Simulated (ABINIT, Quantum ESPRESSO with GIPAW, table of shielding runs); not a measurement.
# Shieldings in CsH in space group Fm-3m from a nuclear dipole's orbital moment, part 3 of 3

Aim: the absolute shielding of each site of CsH in space group Fm-3m by linear response (GIPAW) and by the converse method, at several levels, with their costs.

ABINIT 10.8.3 and Quantum ESPRESSO with GIPAW.

So far, shielding along dipole (ppm): step 4 (converse method: dipole on Cs1; PBE, zora 0, 32 Ha, 4×4×4 …, PBE JTH, ABINIT) 5365; step 5 (k-mesh 3×3×3, PBE JTH, ABINIT) 5294; step 6 (PBE JTH spin-orbit, zora 3, k-mesh 3×3×3) 5348.

The database entry behind the starting cell differs from later determinations by our own check (0.1 to 0.3 % short, probably kX units), so it need not match the best structure at ambient conditions.

## 7. A run with a fault

Level of this step: DFT, PBE, plane-wave PAW (JTH 2.0), scalar-relativistic datasets, non-relativistic dipole terms (zora 0), shielding from the orbital moment that a nuclear dipole induces (ABINIT).

run.abi

```
ndtset 2
acell 3*1.0 Angstrom
rprim
  0.00000000 3.18800000 3.18800000
  3.18800000 0.00000000 3.18800000
  3.18800000 3.18800000 0.00000000
natom 2
ntypat 2
znucl 55 1
typat 1 2
xred
  0.00000000 0.00000000 0.00000000
  0.50000000 0.50000000 0.50000000
pseudos "Cs_PBE_JTH.xml, H_PBE_JTH.xml"
ecut 5
pawecutdg 10
pawovlp -1
kptopt 3
ngkpt 4 4 4
nshiftk 4
shiftk 0.5 0.5 0.5  0.5 0 0  0 0.5 0  0 0 0.5
nband 5
occopt 1
nsym 1
symmorphi 0
istwfk *1
chkprim 0
chksymbreak 0
chksymtnons 0
optforces 0
optstress 0
pawcpxocc 2
usexcnhat 0
paral_atom 0
paral_kgb 0
prtden 0
prteig 0
prtebands 0
prtgsr 0
natnd 1
iatnd 1
atndlist 1 0 0
tolvrs1 1d-11
nstep1 50
rfddk2 1
rfdir2 1 1 1
iscf2 -3
getwfk2 -1
orbmag2 2
tolwfr2 1d-18
nstep2 30
prtwf2 0
```

Started as:

```sh
abinit run.abi > log
```

Numbers of over 12 decimals in the logs are rounded to 6 here.

The log of the run:

```text
DATASET    1 : space group P1 (#  1); Bravais aP (primitive triclinic)
[...]
Values of the parameters that define the memory need for DATASET  1.
     intxc =       0    ionmov =       0      iscf =      17    lmnmax =      18
     lnmax =       6     mgfft =      18  mpssoang =       3    mqgrid =    3001
     natom =       2  nloc_mem =       2    nspden =       1   nspinor =       1
    nsppol =       1      nsym =       1    n1xccc =       1    ntypat =       2
    occopt =       1   xclevel =       2
       mpw =         238          nfft =        5832          nkpt =         256
 PAW method is used; the additional fine FFT grid is defined by:
   mgfftf=        27    nfftf =     19683
[...]
DATASET    2 : space group P1 (#  1); Bravais aP (primitive triclinic)
[...]
Values of the parameters that define the memory need for DATASET  2 (RF).
     intxc =       0      iscf =      -3    lmnmax =      18     lnmax =       6
     mgfft =      18  mpssoang =       3    mqgrid =    3001     natom =       2
  nloc_mem =       2    nspden =       1   nspinor =       1    nsppol =       1
      nsym =       1    n1xccc =       1    ntypat =       2    occopt =       1
   xclevel =       2
      nfft =        5832          nkpt =         256
[...]
acell      1.8897261259E+00  1.8897261259E+00  1.8897261259E+00 Bohr
              amu      1.32905430E+02  1.00794000E+00
         atndlist      1.0000000000E+00  0.0000000000E+00  0.0000000000E+00
[...]
ecut      5.00000000E+00 Hartree
           getwfk1          0
           getwfk2         -1
            iatnd        1    0
             iscf1         17
             iscf2         -3
              ixc     -101130
           jdtset        1    2
     [kpt list left out]
           kptopt           3
         kptrlatt        4   -4    4     -4    4    4     -4   -4    4
[...]
natnd           1
            natom           2
            nband           5
           ndtset           2
            ngfft          18      18      18
          ngfftdg          27      27      27
             nkpt         256
            nstep1         50
            nstep2         30
             nsym           1
           ntypat           2
        nucdipmom      1.0000000000E+00  0.0000000000E+00  0.0000000000E+00
[...]
occ      2.000000  2.000000  2.000000  2.000000  2.000000
[...]
optforces           0
        optstress           0
           orbmag1          0
           orbmag2          2
        pawcpxocc           2
        pawecutdg      1.00000000E+01 Hartree
          pawovlp     -1.0000000000E+00
[...]
rfddk1          0
            rfddk2          1
[...]
11 Contribution from 1st-order change of wavefunctions overlap
 eovl1 =  -1.18014104E-01
  No Ewald or frozen-wf contrib.: the relaxation energy is the total one
 2DEtotal=   -0.9268802327E+01 Ha. Also 2DEtotal=   -0.252216960155E+03 eV
    (  non-var. 2DEtotal :   -9.2688023280E+00 Ha)
[...]
symkpt : not enough symmetry to change the number of k points.

 Initialisation of the first-order wave-functions :
  ireadwf=   0
[...]
solver: {iscf: -3, nstep: 30, nline: 4, wfoptalg: 10, }
tolerances: {tolwfr: 1.00E-18, }
[...]
ETOT  2  -9.268801     -4.450E-03 5.180E-06 0.000E+00
 ETOT  3  -9.268802     -1.107E-06 1.850E-08 0.000E+00
 ETOT  4  -9.268802     -1.059E-09 2.040E-11 0.000E+00
 ETOT  5  -9.268802     -1.693E-12 8.098E-14 0.000E+00
 ETOT  6  -9.268802     -4.441E-14 8.683E-17 0.000E+00
 ETOT  7  -9.268802      3.553E-15 9.732E-19 0.000E+00

 At SCF step    7   max residual=  9.73E-19 < tolwfr=  1.00E-18 =>converged.
[...]
----iterations are completed or convergence reached----
[...]
f-sum rule ratio=    1.0444133705E+00
 Expectation of eigenvalue derivatives (hartree) for nkpt= 256  k points:
  (in case of degenerate eigenvalues, averaged derivative)
 [levels by k-point left out]

 Nine components of 2nd-order total energy (hartree) are
 1,2,3: 0th-order hamiltonian combined with 1st-order wavefunctions
     kin0=   1.61977584E+01 eigvalue=   3.56527638E+00  local=  -1.29563677E+01  nclr dpl0=  -8.67755172E-08
 4,5,6: 1st-order hamiltonian combined with 1st and 0th-order wfs
     kin1=  -1.70407639E+01  Hartree=   0.00000000E+00     xc=   0.00000000E+00  nclr dpl1=   4.31255013E-09
 7,8,9: eventually, occupation + non-local contributions
    edocc=   0.00000000E+00     enl0=   2.22610703E+00   enl1=  -1.26081232E+00
 10: eventually, PAW "on-site" Hxc contribution: epaw1=   0.00000000E+00
 1-10 gives the relaxation energy (to be shifted if some occ is /=2.0)
   erelax=  -9.26880220E+00
 11 Contribution from 1st-order change of wavefunctions overlap
 eovl1 =  -1.18014102E-01
  No Ewald or frozen-wf contrib.: the relaxation energy is the total one
 2DEtotal=   -0.9268802195E+01 Ha. Also 2DEtotal=   -0.252216956578E+03 eV
    (  non-var. 2DEtotal :   -9.2688021947E+00 Ha)
[...]
Orbital magnetic moment computed with DFPT derivative wavefunctions

 Orbital magnetic moment, Cartesian directions :
 -5.61508676E-03  5.44144153E-10 -1.42467248E-10

 Chern vector, Cartesian directions :
 -2.73496366E-06 -1.36578678E-11 -6.77564190E-12

 Orbital magnetic moment, term-by-term breakdown :
     rho(1) CC :  -4.48360601E-03  5.03398365E-10 -1.48916895E-10
    rho(1) VV1 :  -1.45954446E-03  1.38954668E-11 -1.38148236E-11
    rho(1) VV2 :   2.23972535E-05  1.40406700E-12  4.63906010E-12
     rho(0) NL :   6.31692262E-03  2.88858872E-11  1.80529389E-11
   <L_R> terms :  -2.20474855E-05 -3.43598696E-12 -2.43502710E-12
 <A0.An> terms :  -4.45462559E-06 -3.64560206E-15  7.49920380E-15
    Lamb terms :  -5.98475404E-03  0.00000000E+00  0.00000000E+00
 Chern vector, term-by-term breakdown :
  Ch CC :  -7.68884880E-06 -1.35590052E-11 -6.88938908E-12
 Ch vv1 :   4.95388514E-06 -9.88625661E-14  1.13747175E-13
 Ch vv2 :   4.03664139E-22  8.58859179E-23  3.74753262E-22
[...]
---- first-order wavefunction calculations are completed ----

 respfn : d/dk was computed, but no 2DTE, so no DDB output.

== END DATASET(S) ==

[key lines of the parts left out:]
Total energy DC (eV): -2.11900025258778E+05
```

Hardware: 1 thread of Arm Neoverse N1, shared host.

The run ends, but the fault (a cutoff far too low) gives 5615.1 ppm where the run without it gave 5364.6, with a Chern vector of length 2.7e-06 for each unit of dipole.

## 8. Cost against result

The runs with the dipole on the other atom differ from those above in iatnd alone.

```
                               level  dipole on  shielding along it (ppm)  Chern vector
PBE, zora 0, 32 Ha, 4×4×4 (4 shifts)        Cs1                    5364.6       5.8e-07
PBE, zora 0, 32 Ha, 4×4×4 (4 shifts)         H2                      19.1       1.6e-09
PBE, zora 0, 32 Ha, 3×3×3 (4 shifts)        Cs1                    5294.4       3.7e-06
PBE, zora 0, 32 Ha, 3×3×3 (4 shifts)         H2                      19.0       1.1e-08
PBE, zora 3, 32 Ha, 3×3×3 (4 shifts)        Cs1                    5347.9       1.2e-06
PBE, zora 3, 32 Ha, 3×3×3 (4 shifts)         H2                      16.4       6.2e-08
```

Isotropic shieldings in ppm, all without the macroscopic shape term. Core time is summed over the runs of a row, on shared hosts.

```
                          method  functional  relativity  cutoff             mesh  core time   σ Cs1  σ H2
                           GIPAW         PBE      scalar   55 Ry            6×6×6    5.8 min  5364.3  18.8
converse (too coarse for a site)         PBE      zora 0   32 Ha  4×4×4, 4 shifts          –  5364.6  19.1
converse (too coarse for a site)         PBE      zora 0   32 Ha  3×3×3, 4 shifts          –  5294.4  19.0
converse (too coarse for a site)         PBE      zora 3   32 Ha  3×3×3, 4 shifts          –  5347.9  16.4
```

## 9. Outcome

```json
{"σ_iso of 133Cs (Cs1), GIPAW": "5364.3 ppm", "σ_iso of 133Cs (Cs1), converse, zora 0, not converged": "5364.6 ppm", "σ_iso of 1H (H2), GIPAW": "18.8 ppm", "σ_iso of 1H (H2), converse, zora 0": "19.1 ppm"}
```

In words: On the finest mesh the Chern vector is over 2.5e-7 for the dipole on Cs1, so the converse value there is not converged with mesh or cutoff. The converse values lie +0.4 ppm (Cs1) and +0.3 ppm (H2) from GIPAW's. GIPAW's own mesh and cutoff were not varied. From mesh 3×3×3, 4 shifts to 4×4×4, 4 shifts the converse values move by +70.2 ppm (Cs1) and +0.2 ppm (H2). Going from zora 0 to zora 3 on the same mesh moves Cs1 by +53.4 ppm and H2 by -2.5 ppm. These runs aren't converged for every site and their mesh errors needn't cancel: the change is no larger than three times the last mesh step on Cs1, so there it can't be told from mesh error. That step holds the scalar ZORA dipole terms as well as spin-orbit coupling, for the valence alone: the frozen cores keep their Lamb term, so their own relativistic and spin response, hundreds to thousands of ppm on an atom as heavy as Cs, is missing. The spin response has no exchange-correlation kernel (nspden 1). GIPAW's log warns of levels that differ between two diagonalisations, on empty bands alone, which the response doesn't use. This build of gipaw.x prints that it isn't audited and that its numbers are no references by themselves. Atoms are fixed at the given structure, with no thermal motion. The shape term of a sphere, left out, would add about 6 ppm to every shielding, by GIPAW's valence susceptibility.

[Banner, clock, file and dataset-listing lines were taken out of the logs.]

[Logs are printed without paths, hosts, clocks, repeated set-up lines and the standing remarks that a program may print on its own settings, such as how far it seeks lower states.]

[Hosts, paths, dates, database ids (printed as entryN), source tags and the programs' standing remarks are cut or masked in the printed files.]

[This study's Quantum ESPRESSO runs used a patched development version (8.0dev).]
